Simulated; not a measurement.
**The hydrogen interstitial H_i (bond centre, by S) in MgS (F-43m) at charge −1**

How does the lattice of MgS (F-43m) respond to H_i (bond centre, by S) at charge −1, and which states lie at the filling edge? The model is a cell of 72 host atoms with 1 H put in.

Calculated with an electronic-structure code; plane-wave PAW DFT, PBEsol; relaxation and single points of a defect supercell at fixed charge in a uniform background.

## (1) Set-up

The cell holds 73 atoms: 36 Mg, 36 S and 1 H. Cell: a = 11.989 Å, b = 11.989 Å, c = 15.985 Å, α = 60.0°, β = 60.0°, γ = 60.0°. It derives from MgS (space group F-43m). Nearest the centre at fractional (0.375, 0.542, 0.531): H73 at 0.00 Å, Mg45 at 1.22 Å, S38 at 1.22 Å, S46 at 3.08 Å, S44 at 3.08 Å, S22 at 3.08 Å, Mg61 at 3.08 Å, Mg39 at 3.08 Å. The cell carries charge −1.

Screening for the image-charge correction: ε∞ = 4.14, ε0 = 6.69, computed on the host (DFPT, PBEsol).

The cell's shortest repeat is 12.0 Å.

## (2) Geometry, PBEsol

The atoms start from small random displacements. Forces are taken at the zone centre alone. The cell holds 1 electron more than the neutral one, with a uniform background that keeps it neutral on the whole.

Contents of qm1.relax/input.yaml:

```yaml
crystal:
  lattice:
    - [0.0, 8.4772986, 8.4772986]
    - [8.4772986, 0.0, 8.4772986]
    - [11.3030648, 11.3030648, 0.0]
  atoms:
    - { symbol: Mg, position: [0.0, 0.0, 0.0] }
    - { symbol: S, position: [0.08333333, 0.08333333, 0.0625] }
    - { symbol: Mg, position: [0.0, 0.0, 0.25] }
    - { symbol: S, position: [0.08333333, 0.08333333, 0.3125] }
    - { symbol: Mg, position: [0.0, 0.0, 0.5] }
    - { symbol: S, position: [0.08333333, 0.08333333, 0.5625] }
    - { symbol: Mg, position: [0.0, 0.0, 0.75] }
    - { symbol: S, position: [0.08333333, 0.08333333, 0.8125] }
    - { symbol: Mg, position: [0.0, 0.33333333, 0.0] }
    - { symbol: S, position: [0.08333333, 0.41666667, 0.0625] }
    - { symbol: Mg, position: [0.0, 0.33333333, 0.25] }
    - { symbol: S, position: [0.08333333, 0.41666667, 0.3125] }
    - { symbol: Mg, position: [0.0, 0.33333333, 0.5] }
    - { symbol: S, position: [0.08333333, 0.41666667, 0.5625] }
    - { symbol: Mg, position: [0.0, 0.33333333, 0.75] }
    - { symbol: S, position: [0.08333333, 0.41666667, 0.8125] }
    - { symbol: Mg, position: [0.0, 0.66666667, 0.0] }
    - { symbol: S, position: [0.08333333, 0.75, 0.0625] }
    - { symbol: Mg, position: [0.0, 0.66666667, 0.25] }
    - { symbol: S, position: [0.08333333, 0.75, 0.3125] }
    - { symbol: Mg, position: [0.0, 0.66666667, 0.5] }
    - { symbol: S, position: [0.08333333, 0.75, 0.5625] }
    - { symbol: Mg, position: [0.0, 0.66666667, 0.75] }
    - { symbol: S, position: [0.08333333, 0.75, 0.8125] }
    - { symbol: Mg, position: [0.33333333, 0.0, 0.0] }
    - { symbol: S, position: [0.41666667, 0.08333333, 0.0625] }
    - { symbol: Mg, position: [0.33333333, 0.0, 0.25] }
    - { symbol: S, position: [0.41666667, 0.08333333, 0.3125] }
    - { symbol: Mg, position: [0.33333333, 0.0, 0.5] }
    - { symbol: S, position: [0.41666667, 0.08333333, 0.5625] }
    - { symbol: Mg, position: [0.33333333, 0.0, 0.75] }
    - { symbol: S, position: [0.41666667, 0.08333333, 0.8125] }
    - { symbol: Mg, position: [0.33333333, 0.33333333, 0.0] }
    - { symbol: S, position: [0.41666667, 0.41666667, 0.0625] }
    - { symbol: Mg, position: [0.33333333, 0.33333333, 0.25] }
    - { symbol: S, position: [0.41666667, 0.41666667, 0.3125] }
    - { symbol: Mg, position: [0.33333333, 0.33333333, 0.5] }
    - { symbol: S, position: [0.41666667, 0.41666667, 0.5625] }
    - { symbol: Mg, position: [0.33333333, 0.33333333, 0.75] }
    - { symbol: S, position: [0.41666667, 0.41666667, 0.8125] }
    - { symbol: Mg, position: [0.33333333, 0.66666667, 0.0] }
    - { symbol: S, position: [0.41666667, 0.75, 0.0625] }
    - { symbol: Mg, position: [0.33333333, 0.66666667, 0.25] }
    - { symbol: S, position: [0.41666667, 0.75, 0.3125] }
    - { symbol: Mg, position: [0.33333333, 0.66666667, 0.5] }
    - { symbol: S, position: [0.41666667, 0.75, 0.5625] }
    - { symbol: Mg, position: [0.33333333, 0.66666667, 0.75] }
    - { symbol: S, position: [0.41666667, 0.75, 0.8125] }
    - { symbol: Mg, position: [0.66666667, 0.0, 0.0] }
    - { symbol: S, position: [0.75, 0.08333333, 0.0625] }
    - { symbol: Mg, position: [0.66666667, 0.0, 0.25] }
    - { symbol: S, position: [0.75, 0.08333333, 0.3125] }
    - { symbol: Mg, position: [0.66666667, 0.0, 0.5] }
    - { symbol: S, position: [0.75, 0.08333333, 0.5625] }
    - { symbol: Mg, position: [0.66666667, 0.0, 0.75] }
    - { symbol: S, position: [0.75, 0.08333333, 0.8125] }
    - { symbol: Mg, position: [0.66666667, 0.33333333, 0.0] }
    - { symbol: S, position: [0.75, 0.41666667, 0.0625] }
    - { symbol: Mg, position: [0.66666667, 0.33333333, 0.25] }
    - { symbol: S, position: [0.75, 0.41666667, 0.3125] }
    - { symbol: Mg, position: [0.66666667, 0.33333333, 0.5] }
    - { symbol: S, position: [0.75, 0.41666667, 0.5625] }
    - { symbol: Mg, position: [0.66666667, 0.33333333, 0.75] }
    - { symbol: S, position: [0.75, 0.41666667, 0.8125] }
    - { symbol: Mg, position: [0.66666667, 0.66666667, 0.0] }
    - { symbol: S, position: [0.75, 0.75, 0.0625] }
    - { symbol: Mg, position: [0.66666667, 0.66666667, 0.25] }
    - { symbol: S, position: [0.75, 0.75, 0.3125] }
    - { symbol: Mg, position: [0.66666667, 0.66666667, 0.5] }
    - { symbol: S, position: [0.75, 0.75, 0.5625] }
    - { symbol: Mg, position: [0.66666667, 0.66666667, 0.75] }
    - { symbol: S, position: [0.75, 0.75, 0.8125] }
    - { symbol: H, position: [0.375, 0.541667, 0.53125] }
  host:
    repeats: [3, 3, 4]
    atoms:
      - { symbol: Mg, position: [0.0, 0.0, 0.0] }
      - { symbol: S, position: [0.25, 0.25, 0.25] }
total_charge: -1
basis:
  ecutwfc: 420
  xc_grid: 2
hamiltonian:
  xc: pbesol
kpoints:
  mp_grid: { grid: [1, 1, 1] }
scf:
  occupations: { method: fixed }
  max_iter: 60
output:
  forces: true
  charged_corrections:
    epsilon: 4.14
    static_epsilon: 6.69
    defect_position: [0.375, 0.541667, 0.53125]
relax:
  f_tol: 0.02
  max_steps: 80
  random_displacement: { seed: 4612 }
checkpoint:
  write: "../qm1.relax.run"
  compress: false
  write_wavefunctions: true
  write_every: 100000
```

Started as:

```console
dft run input.yaml --threads 4 --pin off --max-ram 6594MiB --backend cpu --events-out ev --progress --plain --runs-dir out
```

Numbers of over 12 decimals in the logs are rounded to 6 here.

The log of the run:

```text
[... repeated set-up lines and file paths are left out, and long positions are rounded to six places ...]
Engine: dft, aarch64-unknown-linux-gnu
Pseudopotentials: kind: paw
Pseudopotential: Mg, paw, valence charge 10, recommended cutoff 420 eV (normal), Mg.paw
Pseudopotential: S, paw, valence charge 6, recommended cutoff 420 eV (normal), S.paw
Pseudopotential: H, paw, valence charge 1, recommended cutoff 420 eV (normal), H.paw
Functional definition: PBEsol
  exchange = pbesol_x
  correlation = pbesol_c
Crystal: 73 atoms, lattice volume = 1624.580 Å³
Basis set: ecut = 420 eV, 31637 PW (Γ), exchange–correlation on 162×162×216 points (8 copies of the dense FFT grid, shifted against one another)
Bands: 362, of which v1, the nominal top of the filled ones, is band 289 counted from 1 (288 counted from 0)
Symmetry: 1 space group operations
k-points: 1
Non-local potential: Mg, projectors of the file, l = 0: 3, l = 1: 2, l = 2: 1
Non-local potential: S, projectors of the file, l = 0: 2, l = 1: 2, l = 2: 2
Non-local potential: H, projectors of the file, l = 0: 2, l = 1: 1
PAW form: soft (Blöchl's): semilocal exchange-correlation on the pseudo side does not see the compensation charge
PAW frozen core: Mg, regenerated for the run's functional, and the local potential with it (the file was generated under x = pbe(κ = 0.804, μ = 0.219515), c = pbe(β = 0.066725))
PAW frozen core: S, regenerated for the run's functional, and the local potential with it (the file was generated under x = pbe(κ = 0.804, μ = 0.219515), c = pbe(β = 0.066725))
PAW one-centre angular grid: Mg, 110 points (default); XC on 64 Gauss nodes
PAW one-centre angular grid: S, 110 points (default); XC on 64 Gauss nodes
PAW one-centre angular grid: H, 110 points (default); XC on 64 Gauss nodes
Initial density: superposition of atomic densities (neutral atoms scaled as one to the charged cell's electrons: chi_scale 0, normalization atom), corrected by the library's trained network
Initial wavefunctions: pseudopotential atomic-orbital guess
Functional: x = pbesol(κ = 0.804, μ = 0.123457), c = pbesol(β = 0.046)
SCF iter   1: F=—  HF=-100792.358279 eV  |F-HF|=—  |Δ(HF+E_count)|=         —  Δρ=5.70e-3  dr2=5.12e-1  ethr=1.77e-3  ⟨swp⟩=5.0  Hψ=1086  notcnv=0  defer=67
preconditioner: auto → Resta (q_TF=auto, 2.297 Å⁻¹)  ε∞=3.6  [insulator: Δε(μ)=0.475 eV  Ē_g=9.665 eV  n_scr=338 (ndim 8)  ℏωp=15.6 eV  f_vac=0.015  ε∞_Penn≈3.6]
SCF iter   2: F=—  HF=-100792.207423 eV  |F-HF|=—  |Δ(HF+E_count)|=   1.51e-1  Δρ=2.64e-3  dr2=1.60e-1  ethr=8.86e-5  ⟨swp⟩=3.0  Hψ=641  notcnv=0  defer=71
SCF iter   3: F=—  HF=-100792.186076 eV  |F-HF|=—  |Δ(HF+E_count)|=   2.13e-2  Δρ=1.09e-3  dr2=7.55e-2  ethr=2.77e-5  ⟨swp⟩=4.0  Hψ=447  notcnv=0  defer=71
SCF iter   4: F=—  HF=-100792.176505 eV  |F-HF|=—  |Δ(HF+E_count)|=   9.57e-3  Δρ=3.90e-4  dr2=4.03e-3  ethr=1.31e-5  ⟨swp⟩=3.0  Hψ=535  notcnv=0  defer=71
SCF iter   5: F=—  HF=-100792.177320 eV  |F-HF|=—  |Δ(HF+E_count)|=   8.15e-4  Δρ=1.16e-4  dr2=4.60e-4  ethr=6.97e-7  ⟨swp⟩=3.0  Hψ=444  notcnv=0  defer=71
SCF iter   6: F=—  HF=-100792.177408 eV  |F-HF|=—  |Δ(HF+E_count)|=   8.81e-5  Δρ=3.25e-5  dr2=2.01e-5  ethr=7.96e-8  ⟨swp⟩=2.0  Hψ=441  notcnv=0  defer=71
SCF iter   7: F=-100792.177429 eV  HF=-100792.177431 eV  |F-HF|=2.26e-6  |Δ(HF+E_count)|=   2.33e-5  Δρ=9.05e-6  dr2=4.29e-6  ethr=1.73e-9  ⟨swp⟩=4.0  Hψ=1089  notcnv=0
SCF 1 converged in 7 iterations: F = -100792.177429 eV  dr2 = 4.29e-6
  greatest PAW one-centre occupation: 1.001 electrons in one spin orbital (limit 2), on the Mg atom at site 44 (counted from 0), in its partial waves of l = 1
relax step   1: F+E_penalty+E_count = -100792.17742923 eV  Δ(F+E_penalty+E_count) = +0.000e0 eV  max|allowed force component| = 6.433e0 eV/Å  Δτ_max = 0.0000 Å  (7 SCF iters, dr2 threshold 1.00e-5 eV, accepted)
[... the SCF cycles and remarks between the steps are left out from here to the last step ...]
relax step   2: F+E_penalty+E_count = -100794.69801829 eV  Δ(F+E_penalty+E_count) = -2.521e0 eV  max|allowed force component| = 3.771e0 eV/Å  Δτ_max = 0.1294 Å  (6 SCF iters, dr2 threshold 1.00e-4 eV, accepted)
relax step   3: F+E_penalty+E_count = -100796.04571390 eV  Δ(F+E_penalty+E_count) = -1.348e0 eV  max|allowed force component| = 1.088e0 eV/Å  Δτ_max = 0.2000 Å  (6 SCF iters, dr2 threshold 1.00e-4 eV, accepted)
relax step   4: F+E_penalty+E_count = -100796.33795501 eV  Δ(F+E_penalty+E_count) = -2.922e-1 eV  max|allowed force component| = 1.280e-1 eV/Å  Δτ_max = 0.1941 Å  (6 SCF iters, dr2 threshold 9.86e-5 eV, accepted)
relax step   5: F+E_penalty+E_count = -100796.35905755 eV  Δ(F+E_penalty+E_count) = -2.110e-2 eV  max|allowed force component| = 9.638e-2 eV/Å  Δτ_max = 0.0591 Å  (7 SCF iters, dr2 threshold 1.02e-6 eV, accepted)
relax step   6: F+E_penalty+E_count = -100796.37265866 eV  Δ(F+E_penalty+E_count) = -1.360e-2 eV  max|allowed force component| = 1.524e-1 eV/Å  Δτ_max = 0.1630 Å  (7 SCF iters, dr2 threshold 5.81e-7 eV, accepted)
relax step   7: F+E_penalty+E_count = -100796.38066405 eV  Δ(F+E_penalty+E_count) = -8.005e-3 eV  max|allowed force component| = 1.172e-1 eV/Å  Δτ_max = 0.0370 Å  (5 SCF iters, dr2 threshold 1.32e-5 eV, accepted)
relax step   8: F+E_penalty+E_count = -100796.40270494 eV  Δ(F+E_penalty+E_count) = -2.204e-2 eV  max|allowed force component| = 2.068e-1 eV/Å  Δτ_max = 0.1202 Å  (8 SCF iters, dr2 threshold 8.14e-6 eV, accepted)
relax step   9: F+E_penalty+E_count = -100796.45571135 eV  Δ(F+E_penalty+E_count) = -5.301e-2 eV  max|allowed force component| = 4.089e-1 eV/Å  Δτ_max = 0.1760 Å  (8 SCF iters, dr2 threshold 2.53e-5 eV, accepted)
relax step  10: F+E_penalty+E_count = -100796.62130284 eV  Δ(F+E_penalty+E_count) = -1.656e-1 eV  max|allowed force component| = 6.276e-1 eV/Å  Δτ_max = 0.1931 Å  (6 SCF iters, dr2 threshold 1.00e-4 eV, accepted)
relax step  11: F+E_penalty+E_count = -100796.86110736 eV  Δ(F+E_penalty+E_count) = -2.398e-1 eV  max|allowed force component| = 4.714e-1 eV/Å  Δτ_max = 0.1945 Å  (5 SCF iters, dr2 threshold 1.00e-4 eV, accepted)
relax step  12: F+E_penalty+E_count = -100797.08604616 eV  Δ(F+E_penalty+E_count) = -2.249e-1 eV  max|allowed force component| = 3.646e-1 eV/Å  Δτ_max = 0.1959 Å  (4 SCF iters, dr2 threshold 1.00e-4 eV, accepted)
relax step  13: F+E_penalty+E_count = -100797.22090903 eV  Δ(F+E_penalty+E_count) = -1.349e-1 eV  max|allowed force component| = 3.496e-1 eV/Å  Δτ_max = 0.1950 Å  (5 SCF iters, dr2 threshold 7.50e-5 eV, accepted)
relax step  14: F+E_penalty+E_count = -100797.33578128 eV  Δ(F+E_penalty+E_count) = -1.149e-1 eV  max|allowed force component| = 1.287e-1 eV/Å  Δτ_max = 0.2000 Å  (5 SCF iters, dr2 threshold 7.32e-5 eV, accepted)
relax step  15: F+E_penalty+E_count = -100797.36569548 eV  Δ(F+E_penalty+E_count) = -2.991e-2 eV  max|allowed force component| = 1.736e-1 eV/Å  Δτ_max = 0.1912 Å  (6 SCF iters, dr2 threshold 2.25e-6 eV, accepted)
relax step  16: F+E_penalty+E_count = -100797.42260680 eV  Δ(F+E_penalty+E_count) = -5.691e-2 eV  max|allowed force component| = 3.236e-1 eV/Å  Δτ_max = 0.1934 Å  (5 SCF iters, dr2 threshold 4.09e-6 eV, accepted)
relax step  17: F+E_penalty+E_count = -100797.54384791 eV  Δ(F+E_penalty+E_count) = -1.212e-1 eV  max|allowed force component| = 3.009e-1 eV/Å  Δτ_max = 0.1950 Å  (4 SCF iters, dr2 threshold 1.00e-4 eV, accepted)
relax step  18: F+E_penalty+E_count = -100797.67567347 eV  Δ(F+E_penalty+E_count) = -1.318e-1 eV  max|allowed force component| = 2.294e-1 eV/Å  Δτ_max = 0.1954 Å  (5 SCF iters, dr2 threshold 7.83e-5 eV, accepted)
relax step  19: F+E_penalty+E_count = -100797.78478946 eV  Δ(F+E_penalty+E_count) = -1.091e-1 eV  max|allowed force component| = 2.505e-1 eV/Å  Δτ_max = 0.1950 Å  (5 SCF iters, dr2 threshold 3.06e-5 eV, accepted)
relax step  20: F+E_penalty+E_count = -100797.91412696 eV  Δ(F+E_penalty+E_count) = -1.293e-1 eV  max|allowed force component| = 3.532e-1 eV/Å  Δτ_max = 0.1955 Å  (5 SCF iters, dr2 threshold 3.65e-5 eV, accepted)
relax step  21: F+E_penalty+E_count = -100798.08786448 eV  Δ(F+E_penalty+E_count) = -1.737e-1 eV  max|allowed force component| = 5.445e-1 eV/Å  Δτ_max = 0.1958 Å  (4 SCF iters, dr2 threshold 1.00e-4 eV, accepted)
relax step  22: F+E_penalty+E_count = -100798.33854239 eV  Δ(F+E_penalty+E_count) = -2.507e-1 eV  max|allowed force component| = 6.977e-1 eV/Å  Δτ_max = 0.1928 Å  (4 SCF iters, dr2 threshold 1.00e-4 eV, accepted)
relax step  23: F+E_penalty+E_count = -100798.62282615 eV  Δ(F+E_penalty+E_count) = -2.843e-1 eV  max|allowed force component| = 6.458e-1 eV/Å  Δτ_max = 0.1948 Å  (4 SCF iters, dr2 threshold 1.00e-4 eV, accepted)
relax step  24: F+E_penalty+E_count = -100798.90848325 eV  Δ(F+E_penalty+E_count) = -2.857e-1 eV  max|allowed force component| = 4.323e-1 eV/Å  Δτ_max = 0.2000 Å  (5 SCF iters, dr2 threshold 1.00e-4 eV, accepted)
relax step  25: F+E_penalty+E_count = -100799.06883939 eV  Δ(F+E_penalty+E_count) = -1.604e-1 eV  max|allowed force component| = 1.823e-1 eV/Å  Δτ_max = 0.2000 Å  (5 SCF iters, dr2 threshold 8.38e-5 eV, accepted)
relax step  26: F+E_penalty+E_count = -100799.10651891 eV  Δ(F+E_penalty+E_count) = -3.768e-2 eV  max|allowed force component| = 1.081e-2 eV/Å  Δτ_max = 0.1086 Å  (5 SCF iters, dr2 threshold 5.91e-6 eV, accepted)
relax step  27: F+E_penalty+E_count = -100799.10651938 eV  Δ(F+E_penalty+E_count) = -4.689e-7 eV  max|allowed force component| = 1.086e-2 eV/Å  Δτ_max = 0.0000 Å  (3 SCF iters, accepted)
relax step  28: F+E_penalty+E_count = -100799.10634370 eV  Δ(F+E_penalty+E_count) = +1.757e-4 eV  max|allowed force component| = 4.719e-2 eV/Å  Δτ_max = 0.0371 Å  (6 SCF iters, rejected (line search))
relax step  29: F+E_penalty+E_count = -100799.10720069 eV  Δ(F+E_penalty+E_count) = -6.813e-4 eV  max|allowed force component| = 2.634e-2 eV/Å  Δτ_max = 0.0182 Å  (5 SCF iters, accepted)
relax step  30: F+E_penalty+E_count = -100799.10756258 eV  Δ(F+E_penalty+E_count) = -3.619e-4 eV  max|allowed force component| = 1.521e-3 eV/Å  Δτ_max = 0.0085 Å  (4 SCF iters, dr2 threshold 6.94e-7 eV, accepted)
iter 1 solved again at ethr=1.91e-11 eV; its pass at ethr=3.10e-3 eV (dr2=1.10e-7 eV) is discarded
SCF iter   1: F=—  HF=-100799.107469 eV  |F-HF|=—  |Δ(HF+E_count)|=         —  Δρ=2.46e-6  dr2=1.11e-7  ethr=1.91e-11  ⟨swp⟩=1.0  Hψ=878  notcnv=0  defer=66
SCF iter   2: F=-100799.107563 eV  HF=-100799.107563 eV  |F-HF|=1.38e-8  |Δ(HF+E_count)|=   9.34e-5  Δρ=1.44e-6  dr2=4.41e-8  ethr=1.73e-11  ⟨swp⟩=2.0  Hψ=1106  notcnv=0
SCF 31 converged in 2 iterations: F = -100799.107563 eV  dr2 = 4.41e-8
relax step  31: F+E_penalty+E_count = -100799.10756260 eV  Δ(F+E_penalty+E_count) = -1.081e-8 eV  max|allowed force component| = 1.525e-3 eV/Å  Δτ_max = 0.0000 Å  (2 SCF iters, accepted)
NSCF: frozen V_eff on 1 k-points
the band table was solved once a step of the walk had ended and its energy, with any forces and stress, was formed, with the checks that follow a solve (1538 applications of the Hamiltonian). They found nothing against the state; [...]
SCF converged after 2 iterations
Free energy (F): -100799.107563 eV
Harris-Foulkes:  -100799.107563 eV  (|F-HF|=1.38e-8)
Internal energy: -100799.107563 eV  (E = F + TS)
E sigma→0 (E₀):  -100799.107563 eV
Fermi energy:    3.750772 eV
--- Per-component energies (eV) ---
  E_band       = -13251.048901
  E_kinetic    = 6650.253819
  E_local      = -67755.185245  (includes V_loc(G=0)·N_el)
  E_nonlocal   = 4480.642354
  E_hartree    = 24528.175242
  E_xc         = -4540.316370
  E_vxc        = -4546.460534  (∫ρ·V_xc dr)
  E_paw        = -31154.108955  (= ΣΔE_a)
  E_vpaw       = -1136.651512  (= ΣTr[D̂ρ^β])
  E_aug_tail   = -0.001230  (compensation charges beyond the density's cutoff)
  E_ewald      = -33012.916394
  E_core_change = 4.349217  (= ΣΔE_core)
  E_smearing   = -0.000000  (= −TS)
  E_closure    = 0.000000  (closes the sum)
  E_deformation_potential = -10.551093  (in the stress; not in F)
  Σ components = -100799.107563   (vs F -100799.107563, Δ=0.00e0)
--- Forces (eV/Å), atoms counted from 1 ---
  atom   1  Mg     0.00035339     0.00033013    -0.00005285
  atom   2  S      0.00001460     0.00011164    -0.00010757
  [... 19 atoms left out ...]
  atom  22  S      0.00152502     0.00045254     0.00052744
  [... 14 atoms left out ...]
  atom  37  Mg     0.00032325    -0.00080280     0.00071163
  atom  38  S      0.00048285     0.00085970     0.00101322
  atom  39  Mg     0.00060915     0.00086500    -0.00017215
  [... 4 atoms left out ...]
  atom  44  S      0.00036790     0.00061604     0.00135800
  atom  45  Mg    -0.00101244    -0.00043787    -0.00079075
  atom  46  S     -0.00010490    -0.00007244    -0.00064116
  [... 14 atoms left out ...]
  atom  61  Mg    -0.00015004     0.00019119     0.00033365
  [... 7 atoms left out ...]
  atom  69  Mg    -0.00033957     0.00011766     0.00048237
  [... 3 atoms left out ...]
  atom  73  H     -0.00023075     0.00063452    -0.00127243
  max |Σ_I F_I| component: 1.18e-4 eV/Å
--- Charged-cell corrections in eV (Makov–Payne, q = -1.000 e, ε = 6.690) ---
  F (periodic)     = -100799.107563  (uncorrected; the corrections below are reported, never added to it)
  E_corr1          = +0.260208  (monopole, q²α_M/2εL)
  F Makov-Payne    = -100798.847354  (F + E_corr1; no measured alignment; for a localised charge, not one spread in a band: unchecked)
  no potential alignment in this run, which stands beside a crystal: run the host's input off dft write-host-input, and read the two finished runs by dft place-levels (neither reads a slab, a wire or a sheet, whose cell leaves a vacuum)
--- Band table (eV) ---
  k-point 0: bands = ["-70.4210", "-70.3920", "-70.3836", "-70.3834", [... 354 left out ...] "10.8589", "10.8979", "10.9082", "10.9090"]
--- Relaxed structure (31 steps of the walk, 30 accepted, 0 SCFs on fresh bases) ---
  F+E_penalty+E_count = -100799.10756260 eV   max|allowed force component| = 1.525e-3 eV/Å
  atoms:
    - { symbol: Mg, position: [0.001618, -0.001934, 0.002534] }
    - { symbol: S, position: [0.084447, 0.084049, 0.063301] }
    [... 19 atoms left out ...]
    - { symbol: S, position: [0.076220, 0.755618, 0.571240] }
    [... 14 atoms left out ...]
    - { symbol: Mg, position: [0.324083, 0.362573, 0.494739] }
    - { symbol: S, position: [0.424055, 0.407784, 0.571225] }
    - { symbol: Mg, position: [0.335169, 0.327986, 0.755985] }
    [... 4 atoms left out ...]
    - { symbol: S, position: [0.425169, 0.756709, 0.309033] }
    - { symbol: Mg, position: [0.323880, 0.655460, 0.494792] }
    - { symbol: S, position: [0.415720, 0.747263, 0.558850] }
    [... 14 atoms left out ...]
    - { symbol: Mg, position: [0.669670, 0.330946, 0.502461] }
    [... 7 atoms left out ...]
    - { symbol: Mg, position: [0.666172, 0.668755, 0.502537] }
    [... 3 atoms left out ...]
    - { symbol: H, position: [0.250834, 0.582447, 0.440006] }
```

The job ended after 4.3 min (4 threads of Arm Neoverse V2, shared host; peak memory 2 GiB).

[end of part 1 of 3]

[Logs are printed without paths, hosts, clocks, repeated set-up lines and the standing remarks that a program may print on its own settings, such as how far it seeks lower states.]

[Hosts, paths, dates, database ids (printed as entryN), source tags and the programs' standing remarks are cut or masked in the printed files.]

[A defect's name tells the site on which it was built; relaxed atoms can leave that site.]

[For some hosts the program warned that the k-mesh of the response run may be too coarse for force constants and the static dielectric constant; such warnings are not shown here.]
